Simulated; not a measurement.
# Cost against accuracy in the optics of SrH2O2 (model structure), part 2 of 2

How far do the settings move the optical read-outs of SrH2O2 (model structure)? The structure is a model built here, which may or may not match a known phase.

DFT, PBE, plane-wave PAW, default files, scalar-relativistic, independent-particle optical response without local fields.

So far. Step 4 (Functional PBEsol): The static polarisability goes from 0.678 to 0.692 Å, the least direct gap goes from 3.72 to 3.77 eV, the onset goes from 3.72 to 3.77 eV and the strongest peak stays at 11.6 eV, at about the same cost. Step 5 (Scissors of 0.8 eV): The static polarisability goes from 0.678 to 0.627 Å, the least direct gap goes from 3.72 to 4.52 eV, the onset goes from 3.72 to 4.52 eV and the strongest peak goes from 11.6 to 12.4 eV, at about the same cost.

**7. Line width, 0.03 eV (continued)**

The absorbance of the free sheet has structure finer than the step of the table below, so its rows give means over 0.5 eV, whole bins alone (the curve runs from 0 to 15 eV). Peaks (eV: height): base run 7.90: 4.75, 11.55: 10.0; line width, 0.03 eV 7.10: 4.94, 7.90: 7.91, 10.15: 5.52, 10.70: 9.16, 11.15: 11.6, 11.50: 11.9, 11.65: 11.1.

The runs together. Absorbance of the free sheet against photon energy; means over each step:

| photon energy (eV) | base run (%) | line width, 0.03 eV (%) |
| --- | --- | --- |
| 3.0 | 0 | 0 |
| 3.5 | 0.130 | 0.0777 |
| 4.0 | 0.875 | 0.934 |
| 4.5 | 0.715 | 0.711 |
| 5.0 | 0.848 | 0.848 |
| 5.5 | 1.14 | 1.14 |
| 6.0 | 0.979 | 0.971 |
| 6.5 | 1.54 | 1.53 |
| 7.0 | 3.60 | 3.61 |
| 7.5 | 3.80 | 3.73 |
| 8.0 | 4.17 | 4.27 |
| 8.5 | 3.35 | 3.35 |
| 9.0 | 2.46 | 2.34 |
| 9.5 | 3.37 | 3.36 |
| 10.0 | 4.54 | 4.68 |
| 10.5 | 5.11 | 5.09 |
| 11.0 | 8.23 | 8.21 |
| 11.5 | 9.43 | 9.51 |
| 12.0 | 4.81 | 4.53 |
| 12.5 | 3.01 | 3.06 |
| 13.0 | 2.81 | 2.74 |
| 13.5 | 2.88 | 2.91 |
| 14.0 | 2.41 | 2.41 |
| 14.5 | 2.62 | 2.54 |

The static polarisability stays at 0.678 Å, the least direct gap stays at 3.72 eV, the onset stays at 3.72 eV and the strongest peak goes from 11.6 to 11.5 eV, at about the same cost.

**8. Open boundary along the normal**

Images of the sheet along the normal can still act on each other, so their distance or their coupling is changed.

input.yaml

```yaml
crystal:
  lattice:
    - [3.9118354092, -0.0253062098, 0.0]
    - [1.9789580308, 3.3744365137, 0.0]
    - [0.0, 0.0, 19.3]
  atoms:
    - { symbol: Sr, position: [0.2950910028, 0.3663323572, 0.5] }
    - { symbol: O, position: [-0.0382369743, 0.0330451949, 0.561260097] }
    - { symbol: O, position: [0.6283781651, 0.6996603343, 0.438739903] }
    - { symbol: H, position: [0.9617930778, 0.0330507313, 0.6114071465] }
    - { symbol: H, position: [0.6283726287, 0.6996302822, 0.3885928535] }
  periodic: [true, true, false]
kpoints:
  mp_grid: { grid: [8, 8, 1] }
scf:
  occupations: { method: fixed }
hamiltonian:
  xc: pbe
  pseudopotentials: { kind: paw }
output:
  optics:
    e_range: [0, 15]
    de: 0.05
    sigma: 0.15
    nscf_kmesh: { grid: [12, 12, 1] }
    bands: { spectra_wanted_up_to: 15 }
```

Launch:

```bash
$ dft run input.yaml --threads 4 --pin off --max-ram 8192MiB --backend cpu --events-out ev --progress --plain --runs-dir out
```

Numbers of over 12 decimals in the logs are rounded to 6 here.

Output:

```text
[...]
Crystal: 5 atoms, lattice volume = 429.319 Å³
Basis set: ecut = 420 eV, 8473 PW (Γ)
Bands: 17, of which v1, the nominal top of the filled ones, is band 12 counted from 1 (11 counted from 0)
[...]
k-points: 21 of 64 (time reversal used)
[...]
SCF 1 converged in 10 iterations: F = -4714.989120 eV  dr2 = 2.80e-13
[...]
SCF converged after 10 iterations
Free energy (F): -4714.989120 eV
[...]
Fermi energy:    -5.001957 eV
[...]
(head of the table of spectra)
# eps_inf(xx yy zz) = 1.262993 1.262976 1.246053
# eps_inf_bands = all
# eps_inf_summed_bands(xx yy zz) = 1.245150 1.245132 1.232635
# eps_inf_completed(xx yy zz) = 1.262993 1.262976 1.246053
# k_sum = mesh_cells
# eps2_relative_error = 0.0007
# eps_inf_relative_error = 0.0060
# f_sum_n_eff(xx yy zz) = 13.801729 13.800811 15.798081 of n_electrons = 24.000000
# f_sum_n_eff_momentum_only(xx yy zz) = 15.036512 15.036420 16.968225
# n_bands = 83
# n_bands_set_by = photon_energy
# valid_up_to_ev = 19.818192
# evaluated_top_ev = 55.250000
# all_electron_strengths = true
# band_completion = completed
# lanczos_steps = 7
# wanted_up_to_ev = 15.000000
# change_inside_cells = 0.0002 (estimated)
```

Run time: 42 s. Hardware: 4 threads of Intel Xeon 6975P-C (Granite Rapids), shared host; peak memory 2 GiB; 2.7 min of CPU time.

Numbers from this step:

- static polarisability along x: 0.6781 Å
- onset (0.5 % absorbance, or the direct gap if higher): 3.718 eV
- strongest absorbance peak: 11.02 eV
- peak absorbance: 9.823 %
- least direct gap on the mesh: 3.718 eV
- bands summed: 83
- spectra valid up to: 19.82 eV
- program's estimate of the k-sum error in Im epsilon: 0.07 %
- electrons in the f-sum: 13.80

The runs together. Table of absorbance of the free sheet by photon energy; read off at these points:

| photon energy (eV) | base run (%) | open boundary along the normal (%) |
| --- | --- | --- |
| 3.00 | 0 | 0 |
| 3.50 | 0.0215 | 0.0204 |
| 4.00 | 0.933 | 0.940 |
| 4.50 | 0.711 | 0.718 |
| 5.00 | 0.768 | 0.759 |
| 5.50 | 1.14 | 1.07 |
| 6.00 | 0.967 | 1.24 |
| 6.50 | 1.53 | 1.35 |
| 7.00 | 3.87 | 3.74 |
| 7.15 | 4.38 | 4.26 |
| 7.50 | 3.67 | 3.86 |
| 7.90 | 4.75 | 4.43 |
| 8.00 | 4.50 | 4.56 |
| 8.15 | 3.73 | 4.86 |
| 8.50 | 3.50 | 3.23 |
| 9.00 | 2.30 | 2.24 |
| 9.50 | 3.35 | 3.10 |
| 10.00 | 4.65 | 4.47 |
| 10.50 | 4.67 | 4.89 |
| 11.00 | 8.47 | 9.80 |
| 11.50 | 9.93 | 8.47 |
| 12.00 | 4.02 | 4.48 |
| 12.50 | 2.82 | 2.81 |
| 13.00 | 2.66 | 2.72 |
| 13.50 | 2.97 | 3.01 |
| 14.00 | 2.35 | 2.49 |
| 14.50 | 2.59 | 2.53 |
| 15.00 | 3.66 | 3.58 |

The static polarisability stays at 0.678 Å, the least direct gap stays at 3.72 eV, the onset stays at 3.72 eV and the strongest peak goes from 11.6 to 11.0 eV, at 2.3 times the base run's time.

**9. Cost and result**

Missteps, static runs and runs along another axis are left out of this table.

Times are for 4 threads of Intel Xeon 6975P-C (Granite Rapids), shared host. The series side by side:

| no. | run | static polarisability along x (Å) | onset (0.5 % absorbance, or the direct gap if higher) (eV) | strongest absorbance peak (eV) | time | memory (GiB) |
| --- | --- | --- | --- | --- | --- | --- |
| 1 | spectrum | 0.6780 | 3.716 | 11.56 | 18 s | 1.2 |
| 2 | functional PBEsol | 0.6916 | 3.771 | 11.58 | 18 s | 1.2 |
| 3 | scissors of 0.8 eV | 0.6269 | 4.516 | 12.36 | 17 s | 1.2 |
| 4 | line width, 0.03 eV | 0.6782 | 3.716 | 11.48 | 19 s | 1.3 |
| 5 | open boundary along the normal | 0.6781 | 3.718 | 11.02 | 42 s | 2.0 |

**10. Results**

```json
{
  "static polarisability along x": "0.678 Å",
  "onset (0.5 % absorbance, or the direct gap if higher)": "3.72 eV",
  "strongest absorbance peak": "11.6 eV",
  "peak absorbance": "10.0 %"
}
```

The static polarisability, missteps apart, moves most in “scissors of 0.8 eV” (-8 %) and “functional PBEsol” (+2 %). It changes by under 1 % in “line width, 0.03 eV” and “open boundary along the normal”. In the base run the highest peak of the absorbance is 10.0 % of normally incident light, at 11.56 eV (E ∥ x, up to 15 eV). Across the runs of step 9 the static polarisability along x runs from 0.627 Å (scissors of 0.8 eV) to 0.692 Å (functional PBEsol), while the wall time spans a factor of 2.5. Excitons and phonon-assisted transitions are missing, and so are local fields; PBE gaps are as a rule too small, which pulls the onset down and the polarisability up. In the base run ε includes the program's bounded estimate of what the bands above those summed add. In the base run the cell is 19.3 Å high, and the in-plane polarisability is (ε − 1) times that height over 4π; a run in another cell uses its own height.

[Logs are printed without paths, hosts, clocks, repeated set-up lines and the standing remarks that a program may print on its own settings, such as how far it seeks lower states.]

[Hosts, paths, dates, database ids (printed as entryN), source tags and the programs' standing remarks are cut or masked in the printed files.]
